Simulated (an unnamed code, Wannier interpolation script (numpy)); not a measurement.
# Strain and the Hall conductivities of SrHg, part 2 of 2

Aim: follow the Hall conductivities of SrHg as the cell is strained.

unnamed code; PBE, plane waves, spinors with spin–orbit coupling; Wannier interpolation.

So far, spin Hall conductivity: step 4 (interpolation on dense meshes) -54; step 7 (sums over the zone) -56.

## (9) Wannier functions

Level of this step: PBE plane-wave DFT on spinors with spin-orbit coupling, PAW potentials; Wannier functions (unnamed code).

The Wannier step is made anew for this run.

Trial orbitals: Sr 5s, Sr 5p, Sr 4d, Hg 6s, Hg 6p and Hg 5d (36 spinor functions). The windows are counted from the Fermi energy of the run before: outer to 25.2 eV above it, frozen to 3.0 eV.

input.yaml

```yaml
crystal:
  lattice:
    - [3.80570052, 0.0, 0.0]
    - [0.0, 3.80570052, 0.0]
    - [0.0, 0.0, 4.2714]
  atoms:
    - { symbol: Sr, position: [0.5, 0.5, 0.5] }
    - { symbol: Hg, position: [0.0, 0.0, 0.0] }
kpoints:
  mp_grid: { grid: [6, 6, 5] }
scf:
  occupations: { method: fermi_dirac, width: 0.05 }
  n_extra_bands: 24
  max_iter: 120
hamiltonian:
  xc: pbe
magnetization:
  noncollinear: true
  spin_orbit: true
checkpoint:
  read: ck
output:
  wannier:
    kmesh: [4, 4, 3]
    projections:
      - { species: Sr, l: s, shell: 5 }
      - { species: Sr, l: p, shell: 5 }
      - { species: Sr, l: d, shell: 4 }
      - { species: Hg, l: s, shell: 6 }
      - { species: Hg, l: p, shell: 6 }
      - { species: Hg, l: d, shell: 5 }
    seedname: w
    disentanglement: { window: [2.19, 35.79], frozen_window: [2.19, 13.54] }
```

On the command line:

```console
dft run input.yaml --threads 4 --pin off --max-ram 9216MiB --backend cpu --events-out ev --progress --plain --runs-dir out
```

Numbers of over 12 decimals in the logs are rounded to 6 here.

Log:

```text
[...]
Crystal: 2 atoms, lattice volume = 61.864 Å³
Basis set: ecut = 420 eV, 1215 PW (Γ)
Bands: 54, of which v1, the nominal top of the filled ones, is band 30 counted from 1 (29 counted from 0)
Symmetry: 16 space group operations + 16 with time reversal
[...]
k-points: 30 of 180
Projection manifold: j_resolved (fully-relativistic pseudo-atomic orbitals)
[...]
k-point 0: bands = [... 26 lower, 4.3539, 4.3539, 11.9961, 11.9961, 12.0994, 12.0994, 13.1515, 13.1515, ... 20 higher]
  k-point 1: bands = [... 26 lower, 4.3561, 4.3561, 10.3696, 10.3696, 12.0710, 12.0710, 13.6529, 13.6529, ... 20 higher]
  k-point 2: bands = [... 26 lower, 5.2233, 5.2233, 8.2666, 8.2666, 12.0234, 12.0234, 13.1057, 13.1057, ... 20 higher]
  k-point 29: bands = [... 26 lower, 7.8936, 7.8936, 9.4334, 9.4334, 10.0358, 10.0358, 10.2469, 10.2469, ... 20 higher]
[key lines of the parts left out:]
SCF converged after 3 iterations
Magnetization: |M| = 0.0000 μB,  M = (+0.0000, +0.0000, +0.0000) μB
Free energy (F): -17400.019625 eV
Fermi energy:    10.544267 eV
```

Run time: 9.1 s. Hardware: 4 threads of Intel Xeon Platinum 8375C at 2.90GHz (Ice Lake), shared host; peak memory 0.74 GiB.

The run wrote the overlaps, projections and energies for the next step.

## (10) Berry-phase sums

The script again builds its own model from the overlaps and sums it.

berry.in

```
seed = w
model = projections
fermi_energy = 10.54427
temperature = 100
threads = 4
electrons = 14
meshes = 20 20 15  48 48 36  68 68 51
reduce_mesh = true
outer_window = 2.19 35.69
frozen_window = 2.19 13.54
subspace_iterations = 15
spread_steps = 150
start = atomic
broadening = 0.1
bands_file = bands.tsv
path = 0 0 0  0 0.5 0  0.5 0.5 0  0 0 0  0 0 0.5  0 0.5 0.5
check_window = 1.5
```

On the command line:

```console
python berry.py berry.in
```

Log:

```text
Wannier interpolation of Berry-phase quantities

 bands 84, functions 36, k-points 48 (4 4 3), neighbours 6
 states in the outer window: 62 to 66; frozen: 18 to 20
 subspace: Omega_I = 43.0684 A^2 after 15 iterations; least singular value of the projections 7.78e-02; spread descent 147 steps; share on the trial orbitals 0.9902
 total spread 53.6638 A^2
   n      centre (A)                     spread (A^2)
   1    2.1865    1.0397    2.1357     2.0016
   2    1.6043    2.7642    2.1357     2.0014
   3    1.9098    1.9014    3.2917     1.7949
   4    1.8958    1.9038    0.9797     1.7949
   5    1.1265    1.3487    2.1357     1.9906
   6    2.6729    2.4677    2.1357     1.9902
[...]
sums are averaged over 32 operations of the point group (16 with time reversal)
 Fermi level of the model for 14 electrons at 100 K: 10.5057 eV (-39 meV from the typed one)

 bands on the path within 1.5 eV of the Fermi level: miss against the run's own, r.m.s. 39.7 meV, largest 122 meV (350 levels)
 model ready after 13 s

 anomalous Hall conductivity at the Fermi level (S/cm)
   mesh            T = 0: yz          zx          xy    |  T: yz          zx          xy       seconds   points summed
   20   20   15          0.0         0.0         0.0  |         0.0         0.0         0.0       4.4      6000
   48   48   36          0.0         0.0         0.0  |         0.0         0.0         0.0       6.6      9408
   68   68   51          0.0         0.0         0.0  |         0.0         0.0         0.0      12.9     19440
 mesh 20 20 15: spin Hall z:xy x:yz y:zx     -22.6      72.3      15.1; orbital    1084.4     902.6     968.8; Nernst   0.000   0.000   0.000
 mesh 48 48 36: spin Hall z:xy x:yz y:zx     -41.6      68.5       3.8; orbital    1093.5     900.2     973.4; Nernst   0.000   0.000   0.000
 mesh 68 68 51: spin Hall z:xy x:yz y:zx     -42.6      68.4       5.4; orbital    1091.2     899.1     972.9; Nernst   0.000   0.000   0.000
 largest part removed by the averaging on the shifted mesh 20 20 15 (noise of model and mesh): ahc 4, shc 13, ohc 14

 at the Fermi level, T = 100 K: states below 13.998, density of states 1.286 /eV a cell
[...]
plasma energies xx yy zz (eV):    4.282    4.282    4.938
[...]
spin Hall conductivity ((hbar/e) S/cm); rows current, columns field
   x         0.0        0.0        0.0
             0.0        0.0       68.4
             0.0       -5.4        0.0
   y         0.0        0.0      -68.4
             0.0        0.0        0.0
             5.4        0.0        0.0
   z         0.0      -42.6        0.0
            42.6        0.0        0.0
             0.0        0.0        0.0
 orbital (atom-centred) Hall conductivity ((hbar/e) S/cm); rows current, columns field
   x         0.0        0.0        0.0
             0.0        0.0      899.1
             0.0     -972.9        0.0
   y         0.0        0.0     -899.1
             0.0        0.0        0.0
           972.9        0.0        0.0
   z         0.0     1091.2        0.0
         -1091.2        0.0        0.0
             0.0        0.0        0.0
[...]
done after 37 s
```

It took 37 s on 4 threads; peak memory 0.34 GiB; 2 min of CPU time.

Counting electrons on the dense mesh moves the Fermi energy by -39 meV from the typed one; the mesh and smearing of the self-consistent run and the miss of the model all enter. All sums of the script use the moved value.

The model follows the run's bands within 1.5 eV of the Fermi energy to 40 meV r.m.s. and 122 meV at worst, inside the 50 and 400 meV that were set as limits.

On the meshes from coarse to fine the spin Hall component z:xy at 100 K reads -23, -42 and -43 (hbar/e) S/cm. The last step changes it by about 2 %.

## (11) Trends

```csv
run,spin Hall conductivity ((hbar/e) S/cm),"miss along the path near the Fermi energy, r.m.s. (eV)",core-minutes
unstrained,-54,0.0180,4.1
volume strain +0.060,-56,0.0175,3.6
axial strain +0.080,-43,0.0397,3.6
```

The runs together, line z:xy. Spin Hall conductivity, z:xy against shift of the Fermi energy, zero at the neutral filling; values in (hbar/e) S/cm:

```csv
shift of the Fermi energy (eV),unstrained,volume strain +0.060,axial strain +0.080
-1.50,2.2,0.7,-0.8
-1.35,4.1,1.8,1.9
-1.20,23.5,3.4,22.5
-1.05,59.9,24,54.6
-0.95,80,48.8,79.5
-0.80,93.7,78.8,122
-0.65,16.3,63.2,212
-0.50,-117,-96.8,145
-0.35,-165,-168,71.3
-0.20,-136,-146,3
-0.05,-81.3,-89.7,-35.8
0.00,-54.5,-56.3,-42.6
0.05,-20.1,-9.7,-53.4
0.20,126,128,-47.1
0.35,165,160,1.1
0.50,178,171,114
0.65,177,170,143
0.80,162,155,142
0.95,123,116,138
1.05,81.7,98.9,111
1.20,30.7,93.3,67.2
1.35,2.6,39.4,78.6
1.50,-23.2,14.2,46.9
```

The three components z:xy, x:yz and y:zx, in (ħ/e) S/cm:

```csv
run,z:xy,x:yz,y:zx
unstrained,-54,-54,-54
volume strain +0.060,-56,-56,-56
axial strain +0.080,-43,68,5
```

## (12) Summary of results

```json
{
 "spin Hall conductivity z:xy, unstrained": "-54 (hbar/e) S/cm",
 "spin Hall conductivity z:xy, volume strain +0.060": "-56 (hbar/e) S/cm",
 "spin Hall conductivity z:xy, axial strain +0.080": "-43 (hbar/e) S/cm"
}
```

**Reading.** The component that moves most, x:yz, spans -56 to 68 (ħ/e) S/cm over the 3 runs whose values stand, and z:xy spans -56 to -43. Atoms moved with the cell and were not relaxed. The key l_leaves_out is set in some of the runs alone, so the orbital Hall values in their logs rest on different operators. Axial strain changes the main axis by the stated share at fixed volume. Only the intrinsic part is computed; wherever there are carriers, scattering adds side-jump and skew parts of either sign.

[Logs and program files are shortened in this print: banners, set-up blocks, solver, clock and traceback lines can be left out without a mark of their own.]

[Logs are printed without paths, hosts, clocks, repeated set-up lines and the standing remarks that a program may print on its own settings, such as how far it seeks lower states.]

[Hosts, paths, dates, database ids (printed as entryN), source tags and the programs' standing remarks are cut or masked in the printed files.]

[Where a cell is said to come from a database of computed structures, the database is the Materials Project.]

[Lattice constants of own cells that a recipe calls measured were typed without a cited source.]
